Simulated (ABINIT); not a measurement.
# Beyond one shot: SiC (Moissanite), part 2 of 3

Wanted: G0W0 and self-consistent gaps of SiC (Moissanite), with the cost of the cycles.

ABINIT 10.8.3; LDA and many-body steps on it, plane waves. Known limits of the many-body steps: not at the basis limit; coarse k mesh.

So far. Step 4 (G0W0): The gap on the mesh goes from 2.22 eV to 2.79 eV, a correction of +0.56 eV. Step 5 (QSGW, cycle 1): Against G0W0 in ABINIT (3×3×2 mesh, 39 bands, screening to 108.8 eV, Godby-Needs plasmon pole), the gap moves by +0.107 eV.

## (6) Screening, 3×3×2 mesh, 39 bands, screening to 108.8 eV

This step: RPA screening on LDA, plane waves, norm-conserving pseudopotentials.

Contents of run.abi:

```
acell 3*1.0 Angstrom
rprim 
  3.075999999976 0.000000000005 0.000000000000
  -1.537999999993 2.663894142018 0.000000000000
  0.000000000000 0.000000000000 5.048000000000
ntypat 2
znucl 14 6
natom 4
typat 1 1 2 2
xred 
  0.333333333333 0.666666666667 0.000000000000
  0.666666666667 0.333333333333 0.500000000000
  0.333333333333 0.666666666667 0.385000000000
  0.666666666667 0.333333333333 0.885000000000
pp_dirpath "pseudos"
pseudos "Si.upf, C.upf"
ecut 37
ngkpt 3 3 2
nshiftk 1
shiftk 0 0 0
kptopt 1
chksymbreak 0
istwfk *1
occopt 1
irdwfk 1
optdriver 3
nband 39
ecuteps 4
inclvkb 2
awtr 1
symchi 1
gwcalctyp 28
mbpt_sciss 1.185 eV
nqptdm 1
qptdm 
  0 0 0
indata_prefix "in"
outdata_prefix "out"
tmpdata_prefix "tmp"
```

The run is started by

```
OMP_NUM_THREADS=1 mpirun -n 4 abinit run.abi > log
```

What it wrote:

```text
.Version 10.8.3 of ABINIT. v10.8.2 released Aug 2026.

 Symmetries : space group P6_3 m c (#186); Bravais hP (primitive hexag.)
[... echo of the input left out ...]
== DATASET  1 ==================================================================
-   mpi_nproc: 4, omp_nthreads: 1 (-1 if OMP is not activated)

--- !DatasetInfo
iteration_state: {dtset: 1, }
dimensions: {natom: 4, nkpt: 6, mband: 39, nsppol: 1, nspinor: 1, nspden: 1, mpw: 3018, }
cutoff_energies: {ecut:  37.0, pawecutdg:  -1.0, }
electrons: {nelect:   1.60000000E+01, charge:   0.00000000E+00, occopt:   1.00000000E+00, tsmear:   1.00000000E-02, }

 SCREENING: Calculation of the susceptibility and dielectric matrices

 Based on a program developped by R.W. Godby, V. Olevano, G. Onida, and L. Reining.
 Incorporated in ABINIT by V. Olevano, G.-M. Rignanese, and M. Torrent.
.Using double precision arithmetic ; gwpc =  8

[... cell and pseudopotentials left out ...]
--------------------------------------------------------------------------------

 ==== K-mesh for the wavefunctions ====
 Number of points in the irreducible wedge :     6
[... list of points left out ...]
 Together with 12 symmetry operations and time-reversal symmetry
 yields    18 points in the full Brillouin Zone.

 ==== Q-mesh for the screening function ====
 Number of points in the irreducible wedge :     6
[... list of points left out ...]
 Together with 12 symmetry operations and time-reversal symmetry
 yields    18 points in the full Brillouin Zone.

 setmesh: FFT mesh size selected  =    20x   20x   36
          total number of points  =        14400

 vcoul_init : cutoff-mode = AUXILIARY_FUNCTION
 q-points for optical limit:   1
     1)      0.000010    0.000020    0.000030

 Dielectric matrix will be calculated only for some
 selected q points provided by the user through the input variables
 nqptdm and qptdm

- screening: taking advantage of time-reversal symmetry
- Maximum band index for partially occupied states nbvw = 8
- Remaining bands to be divided among processors   nbcw = 31
- Number of bands treated by each node ~7

 rdqps: reading QP wavefunctions of the previous step
        looking for file in_QPS
 file not found, 1st iteration initialized with KS eigenelements

 screening : performing a first self-consistency
 update of the energies in W by a scissor operator
 applying a scissor operator of [eV] :   1.185

 Number of electrons calculated from density =   16.0000; Expected =   16.0000
 average of density, n =  0.057319
 r_s =    1.6089
 omega_plasma =   23.0944 [eV]

 calculating chi0 at frequencies [eV] :
  1    0.000000E+00    0.000000E+00
  2    0.000000E+00    2.309436E+01

--------------------------------------------------------------------------------
  q-point number  1        q = ( 0.000000, 0.000000, 0.000000) [r.l.u.]
--------------------------------------------------------------------------------
[... chi0 elements left out ...]
 For q-point:  0.000010 0.000020 0.000030
  dielectric constant =   7.7196
  dielectric constant without local fields =   8.3623

  Average fulfillment of the sum rule on Im[epsilon] for q-point    1 :     58.99  [%]
[... wings left out ...]
== END DATASET(S) ==============================================================
================================================================================

 -outvars: echo values of variables after computation  --------
           etotal      0.0000000000E+00
            nband          39
             nkpt           6
          spgroup         186
 [... the other variables as echoed above ...]

 Calculation completed.
```

The job ended after 2.4 s (4 MPI ranks of Arm Neoverse V2, shared host; peak memory 0.11 GiB).

This step gave:

- ε∞ with local fields, on this mesh, along the program's q direction: 7.720
- the same without local fields: 8.362
- plasma frequency: 23.09 eV
- plane waves in the screening matrix: 111

This screening uses the functional's bands under a rigid shift, the mean opening of the cycle before.

## (7) Screening, 3×3×2 mesh, 39 bands, screening to 108.8 eV

This step: RPA screening on LDA from quasiparticle energies and orbitals, plane waves, norm-conserving pseudopotentials.

Edit run.abi of step 6 so:

```diff
@@ -31,7 +31,11 @@
 symchi 1
+irdqps 1
 gwcalctyp 28
-mbpt_sciss 1.185 eV
-nqptdm 1
+nqptdm 5
 qptdm 
-  0 0 0
+  0.3333333333 0.0000000000 0.0000000000
+  0.3333333333 0.3333333333 0.0000000000
+  0.0000000000 0.0000000000 0.5000000000
+  0.3333333333 0.0000000000 0.5000000000
+  0.3333333333 0.3333333333 0.5000000000
 indata_prefix "in"
```

Contents of mrgscr.stdin:

```
2
merged
q0_SCR
out_SCR
1
```

The run is started by

```
OMP_NUM_THREADS=1 mpirun -n 4 abinit run.abi > log; mrgscr < mrgscr.stdin
```

What it wrote:

```text
.Version 10.8.3 of ABINIT. v10.8.2 released Aug 2026.

 Symmetries : space group P6_3 m c (#186); Bravais hP (primitive hexag.)
[... echo of the input left out ...]
== DATASET  1 ==================================================================
-   mpi_nproc: 4, omp_nthreads: 1 (-1 if OMP is not activated)

--- !DatasetInfo
iteration_state: {dtset: 1, }
dimensions: {natom: 4, nkpt: 6, mband: 39, nsppol: 1, nspinor: 1, nspden: 1, mpw: 3018, }
cutoff_energies: {ecut:  37.0, pawecutdg:  -1.0, }
[...]
q-point number  1        q = ( 0.333333, 0.000000, 0.000000) [r.l.u.]
--------------------------------------------------------------------------------
[... chi0 elements left out ...]
  Average fulfillment of the sum rule on Im[epsilon] for q-point    2 :     72.04  [%]

--------------------------------------------------------------------------------
  q-point number  2        q = ( 0.333333, 0.333333, 0.000000) [r.l.u.]
--------------------------------------------------------------------------------
[... chi0 elements left out ...]
  Average fulfillment of the sum rule on Im[epsilon] for q-point    3 :     66.07  [%]

 [... 3 further q-points ...]
```

Run time: 2.3 s. Hardware: 4 MPI ranks; peak memory 0.1 GiB.

Numbers from this step:

* plasma frequency: 23.09 eV
* plane waves in the screening matrix: 111

This screening reads the quasiparticle levels of the cycle before.

## (8) QSGW, cycle 2

The corrected levels of the last cycle go back in.

This step: QSGW on LDA, plane waves, norm-conserving pseudopotentials.

Edit run.abi of step 7 so:

```diff
@@ -25,12 +25,10 @@
 irdwfk 1
-optdriver 3
+optdriver 4
 nband 39
-ecuteps 4
-inclvkb 2
-awtr 1
-symchi 1
-irdqps 1
 gwcalctyp 28
-nqptdm 5
-qptdm 
+ecutsigx 37
+symsigma 0
+nkptgw 6
+kptgw 
+  0.0000000000 0.0000000000 0.0000000000
   0.3333333333 0.0000000000 0.0000000000
@@ -40,2 +38,14 @@
   0.3333333333 0.3333333333 0.5000000000
+bdgw 
+  1 16
+  1 16
+  1 16
+  1 16
+  1 16
+  1 16
+ecuteps 4
+irdscr 1
+ppmodel 1
+irdqps 1
+rhoqpmix 0.3
 indata_prefix "in"
```

The run is started by

```
OMP_NUM_THREADS=1 mpirun -n 4 abinit run.abi > log
```

What it wrote:

```text
.Version 10.8.3 of ABINIT. v10.8.2 released Aug 2026.

 Symmetries : space group P6_3 m c (#186); Bravais hP (primitive hexag.)
[... echo of the input left out ...]
== DATASET  1 ==================================================================
-   mpi_nproc: 4, omp_nthreads: 1 (-1 if OMP is not activated)

--- !DatasetInfo
iteration_state: {dtset: 1, }
dimensions: {natom: 4, nkpt: 6, mband: 39, nsppol: 1, nspinor: 1, nspden: 1, mpw: 3018, }
cutoff_energies: {ecut:  37.0, pawecutdg:  -1.0, }
[...]
.  kptgw no:  4; Maximum DeltaE = (  -0.446   0.015) for band index:  2
.  kptgw no:  5; Maximum DeltaE = (  -0.324   0.008) for band index:  1
.  kptgw no:  6; Maximum DeltaE = (  -0.224   0.002) for band index:  2

== END DATASET(S) ==============================================================
================================================================================

 -outvars: echo values of variables after computation  --------
           etotal      0.0000000000E+00
            nband          39
             nkpt           6
          spgroup         186
 [... the other variables as echoed above ...]

 Calculation completed.
```

Elapsed: 8.3 s, on 4 MPI ranks; peak memory 0.63 GiB.

This step gave:

| Property | Result |
| --- | --- |
| quasiparticle gap on the mesh | 2.990 eV |
| gap of the density functional on the mesh | 2.222 eV |
| k of the valence top | 0, 0, 0 |
| k of the conduction bottom | 0.3333, 0.3333, 0 |
| least direct quasiparticle gap on the computed points | 5.517 eV |

Against the cycle before, the gap moves by +0.098 eV.

## (9) Screening, 3×3×2 mesh, 39 bands, screening to 108.8 eV

This step: RPA screening on LDA, plane waves, norm-conserving pseudopotentials.

Contents of run.abi:

```
acell 3*1.0 Angstrom
rprim 
  3.075999999976 0.000000000005 0.000000000000
  -1.537999999993 2.663894142018 0.000000000000
  0.000000000000 0.000000000000 5.048000000000
ntypat 2
znucl 14 6
natom 4
typat 1 1 2 2
xred 
  0.333333333333 0.666666666667 0.000000000000
  0.666666666667 0.333333333333 0.500000000000
  0.333333333333 0.666666666667 0.385000000000
  0.666666666667 0.333333333333 0.885000000000
pp_dirpath "pseudos"
pseudos "Si.upf, C.upf"
ecut 37
ngkpt 3 3 2
nshiftk 1
shiftk 0 0 0
kptopt 1
chksymbreak 0
istwfk *1
occopt 1
irdwfk 1
optdriver 3
nband 39
ecuteps 4
inclvkb 2
awtr 1
symchi 1
gwcalctyp 28
mbpt_sciss 1.262 eV
nqptdm 1
qptdm 
  0 0 0
indata_prefix "in"
outdata_prefix "out"
tmpdata_prefix "tmp"
```

What it wrote:

```text
.Version 10.8.3 of ABINIT. v10.8.2 released Aug 2026.

 Symmetries : space group P6_3 m c (#186); Bravais hP (primitive hexag.)
[... echo of the input left out ...]
== DATASET  1 ==================================================================
-   mpi_nproc: 4, omp_nthreads: 1 (-1 if OMP is not activated)

--- !DatasetInfo
iteration_state: {dtset: 1, }
dimensions: {natom: 4, nkpt: 6, mband: 39, nsppol: 1, nspinor: 1, nspden: 1, mpw: 3018, }
cutoff_energies: {ecut:  37.0, pawecutdg:  -1.0, }
[...]
[... chi0 elements left out ...]
 For q-point:  0.000010 0.000020 0.000030
  dielectric constant =   7.6606
  dielectric constant without local fields =   8.2937

  Average fulfillment of the sum rule on Im[epsilon] for q-point    1 :     59.22  [%]
[... wings left out ...]
== END DATASET(S) ==============================================================
================================================================================

 -outvars: echo values of variables after computation  --------
           etotal      0.0000000000E+00
            nband          39
             nkpt           6
          spgroup         186
 [... the other variables as echoed above ...]

 Calculation completed.
```

It took 2.4 s on 4 MPI ranks; peak memory 0.11 GiB.

Numbers from this step:

```yaml
eps_infinity_with_local_fields_on_this_mesh_along_the_program_s_q_direction: 7.661
the_same_without_local_fields: 8.294
plasma_frequency: 23.09 eV
plane_waves_in_the_screening_matrix: 111
```

This screening uses the functional's bands under a rigid shift, the mean opening of the cycle before.

## (10) Screening, 3×3×2 mesh, 39 bands, screening to 108.8 eV

This step: RPA screening on LDA from quasiparticle energies and orbitals, plane waves, norm-conserving pseudopotentials.

Edit run.abi of step 9 so:

```diff
@@ -31,7 +31,11 @@
 symchi 1
+irdqps 1
 gwcalctyp 28
-mbpt_sciss 1.262 eV
-nqptdm 1
+nqptdm 5
 qptdm 
-  0 0 0
+  0.3333333333 0.0000000000 0.0000000000
+  0.3333333333 0.3333333333 0.0000000000
+  0.0000000000 0.0000000000 0.5000000000
+  0.3333333333 0.0000000000 0.5000000000
+  0.3333333333 0.3333333333 0.5000000000
 indata_prefix "in"
```

mrgscr.stdin is that of step 7.

The run is started by

```
OMP_NUM_THREADS=1 mpirun -n 4 abinit run.abi > log; mrgscr < mrgscr.stdin
```

What it wrote:

```text
.Version 10.8.3 of ABINIT. v10.8.2 released Aug 2026.

 Symmetries : space group P6_3 m c (#186); Bravais hP (primitive hexag.)
[... echo of the input left out ...]
== DATASET  1 ==================================================================
-   mpi_nproc: 4, omp_nthreads: 1 (-1 if OMP is not activated)

--- !DatasetInfo
iteration_state: {dtset: 1, }
dimensions: {natom: 4, nkpt: 6, mband: 39, nsppol: 1, nspinor: 1, nspden: 1, mpw: 3018, }
cutoff_energies: {ecut:  37.0, pawecutdg:  -1.0, }
[...]
q-point number  1        q = ( 0.333333, 0.000000, 0.000000) [r.l.u.]
--------------------------------------------------------------------------------
[... chi0 elements left out ...]
  Average fulfillment of the sum rule on Im[epsilon] for q-point    2 :     72.22  [%]

--------------------------------------------------------------------------------
  q-point number  2        q = ( 0.333333, 0.333333, 0.000000) [r.l.u.]
--------------------------------------------------------------------------------
[... chi0 elements left out ...]
  Average fulfillment of the sum rule on Im[epsilon] for q-point    3 :     66.27  [%]

 [... 3 further q-points ...]
```

The job ended after 2.3 s (4 MPI ranks; peak memory 0.09 GiB; 9.1 s of CPU time).

Numbers from this step:

```yaml
plasma_frequency: 23.09 eV
plane_waves_in_the_screening_matrix: 111
```

This screening reads the quasiparticle levels of the cycle before.

## (11) QSGW, cycle 3

This step: QSGW on LDA, plane waves, norm-conserving pseudopotentials.

Edit run.abi of step 10 so:

```diff
@@ -25,12 +25,10 @@
 irdwfk 1
-optdriver 3
+optdriver 4
 nband 39
-ecuteps 4
-inclvkb 2
-awtr 1
-symchi 1
-irdqps 1
 gwcalctyp 28
-nqptdm 5
-qptdm 
+ecutsigx 37
+symsigma 0
+nkptgw 6
+kptgw 
+  0.0000000000 0.0000000000 0.0000000000
   0.3333333333 0.0000000000 0.0000000000
@@ -40,2 +38,14 @@
   0.3333333333 0.3333333333 0.5000000000
+bdgw 
+  1 16
+  1 16
+  1 16
+  1 16
+  1 16
+  1 16
+ecuteps 4
+irdscr 1
+ppmodel 1
+irdqps 1
+rhoqpmix 0.3
 indata_prefix "in"
```

The run is started by

```
OMP_NUM_THREADS=1 mpirun -n 4 abinit run.abi > log
```

What it wrote:

```text
.Version 10.8.3 of ABINIT. v10.8.2 released Aug 2026.

 Symmetries : space group P6_3 m c (#186); Bravais hP (primitive hexag.)
[... echo of the input left out ...]
== DATASET  1 ==================================================================
-   mpi_nproc: 4, omp_nthreads: 1 (-1 if OMP is not activated)

--- !DatasetInfo
iteration_state: {dtset: 1, }
dimensions: {natom: 4, nkpt: 6, mband: 39, nsppol: 1, nspinor: 1, nspden: 1, mpw: 3018, }
cutoff_energies: {ecut:  37.0, pawecutdg:  -1.0, }
[...]
.  kptgw no:  4; Maximum DeltaE = (   0.054   0.049) for band index:  1
.  kptgw no:  5; Maximum DeltaE = (  -0.045  -0.013) for band index:  2
.  kptgw no:  6; Maximum DeltaE = (  -0.050  -0.000) for band index:  8

== END DATASET(S) ==============================================================
================================================================================

 -outvars: echo values of variables after computation  --------
           etotal      0.0000000000E+00
            nband          39
             nkpt           6
          spgroup         186
 [... the other variables as echoed above ...]

 Calculation completed.
```

The job ended after 8.3 s (4 MPI ranks; peak memory 0.63 GiB; 33 s of CPU time).

This step gave:

* quasiparticle gap on the mesh: 3.075 eV
* gap of the density functional on the mesh: 2.222 eV
* k of the valence top: 0, 0, 0
* k of the conduction bottom: 0.3333, 0.3333, 0
* least direct quasiparticle gap on the computed points: 5.594 eV

Against the cycle before, the gap moves by +0.085 eV.

## (12) Screening, 3×3×2 mesh, 39 bands, screening to 108.8 eV

This step: RPA screening on LDA, plane waves, norm-conserving pseudopotentials.

Contents of run.abi:

```
acell 3*1.0 Angstrom
rprim 
  3.075999999976 0.000000000005 0.000000000000
  -1.537999999993 2.663894142018 0.000000000000
  0.000000000000 0.000000000000 5.048000000000
ntypat 2
znucl 14 6
natom 4
typat 1 1 2 2
xred 
  0.333333333333 0.666666666667 0.000000000000
  0.666666666667 0.333333333333 0.500000000000
  0.333333333333 0.666666666667 0.385000000000
  0.666666666667 0.333333333333 0.885000000000
pp_dirpath "pseudos"
pseudos "Si.upf, C.upf"
ecut 37
ngkpt 3 3 2
nshiftk 1
shiftk 0 0 0
kptopt 1
chksymbreak 0
istwfk *1
occopt 1
irdwfk 1
optdriver 3
nband 39
ecuteps 4
inclvkb 2
awtr 1
symchi 1
gwcalctyp 28
mbpt_sciss 1.329 eV
nqptdm 1
qptdm 
  0 0 0
indata_prefix "in"
outdata_prefix "out"
tmpdata_prefix "tmp"
```

What it wrote:

```text
.Version 10.8.3 of ABINIT. v10.8.2 released Aug 2026.

 Symmetries : space group P6_3 m c (#186); Bravais hP (primitive hexag.)
[... echo of the input left out ...]
== DATASET  1 ==================================================================
-   mpi_nproc: 4, omp_nthreads: 1 (-1 if OMP is not activated)

--- !DatasetInfo
iteration_state: {dtset: 1, }
dimensions: {natom: 4, nkpt: 6, mband: 39, nsppol: 1, nspinor: 1, nspden: 1, mpw: 3018, }
cutoff_energies: {ecut:  37.0, pawecutdg:  -1.0, }
[...]
[... chi0 elements left out ...]
 For q-point:  0.000010 0.000020 0.000030
  dielectric constant =   7.6101
  dielectric constant without local fields =   8.2351

  Average fulfillment of the sum rule on Im[epsilon] for q-point    1 :     59.43  [%]
[... wings left out ...]
== END DATASET(S) ==============================================================
================================================================================

 -outvars: echo values of variables after computation  --------
           etotal      0.0000000000E+00
            nband          39
             nkpt           6
          spgroup         186
 [... the other variables as echoed above ...]

 Calculation completed.
```

Wall time 2.4 s (4 MPI ranks); peak memory 0.11 GiB; 9.1 s of CPU time.

This step gave:

```
ε∞ with local fields, on this mesh, along the program's q direction : 7.610
the same without local fields                                       : 8.235
plasma frequency                                                    : 23.09 eV
plane waves in the screening matrix                                 : 111
```

This screening uses the functional's bands under a rigid shift, the mean opening of the cycle before.

## (13) Screening, 3×3×2 mesh, 39 bands, screening to 108.8 eV

This step: RPA screening on LDA from quasiparticle energies and orbitals, plane waves, norm-conserving pseudopotentials.

Edit run.abi of step 12 so:

```diff
@@ -31,7 +31,11 @@
 symchi 1
+irdqps 1
 gwcalctyp 28
-mbpt_sciss 1.329 eV
-nqptdm 1
+nqptdm 5
 qptdm 
-  0 0 0
+  0.3333333333 0.0000000000 0.0000000000
+  0.3333333333 0.3333333333 0.0000000000
+  0.0000000000 0.0000000000 0.5000000000
+  0.3333333333 0.0000000000 0.5000000000
+  0.3333333333 0.3333333333 0.5000000000
 indata_prefix "in"
```

mrgscr.stdin is that of step 10.

The run is started by

```
OMP_NUM_THREADS=1 mpirun -n 4 abinit run.abi > log; mrgscr < mrgscr.stdin
```

What it wrote:

```text
.Version 10.8.3 of ABINIT. v10.8.2 released Aug 2026.

 Symmetries : space group P6_3 m c (#186); Bravais hP (primitive hexag.)
[... echo of the input left out ...]
== DATASET  1 ==================================================================
-   mpi_nproc: 4, omp_nthreads: 1 (-1 if OMP is not activated)

--- !DatasetInfo
iteration_state: {dtset: 1, }
dimensions: {natom: 4, nkpt: 6, mband: 39, nsppol: 1, nspinor: 1, nspden: 1, mpw: 3018, }
cutoff_energies: {ecut:  37.0, pawecutdg:  -1.0, }
[...]
q-point number  1        q = ( 0.333333, 0.000000, 0.000000) [r.l.u.]
--------------------------------------------------------------------------------
[... chi0 elements left out ...]
  Average fulfillment of the sum rule on Im[epsilon] for q-point    2 :     72.29  [%]

--------------------------------------------------------------------------------
  q-point number  2        q = ( 0.333333, 0.333333, 0.000000) [r.l.u.]
--------------------------------------------------------------------------------
[... chi0 elements left out ...]
  Average fulfillment of the sum rule on Im[epsilon] for q-point    3 :     66.32  [%]

 [... 3 further q-points ...]
```

The job ended after 2.4 s (4 MPI ranks; peak memory 0.09 GiB; 9.1 s of CPU time).

Numbers from this step:

- plasma frequency: 23.09 eV
- plane waves in the screening matrix: 111

This screening reads the quasiparticle levels of the cycle before.

[end of part 2 of 3]

[Paths, hosts, dates, memory and timing lines, banners, echoed tables and standing remarks are left out of the program output.]

[Logs are printed without paths, hosts, clocks, repeated set-up lines and the standing remarks that a program may print on its own settings, such as how far it seeks lower states.]

[Runs of the session that timed out or met a known fault of the program may be left out.]

[Hosts, paths, dates, database ids (printed as entryN), source tags and the programs' standing remarks are cut or masked in the printed files.]

[G0W0 gaps are taken among the corrected bands and points alone; a level outside them can change the order at an edge.]

[Where the unnamed code stands beside ABINIT at settings called matched, ABINIT's density can come from a denser mesh and the files from another edition; pairs whose starting gaps differed by over 0.03 eV were left out, so agreement reads better than it is.]
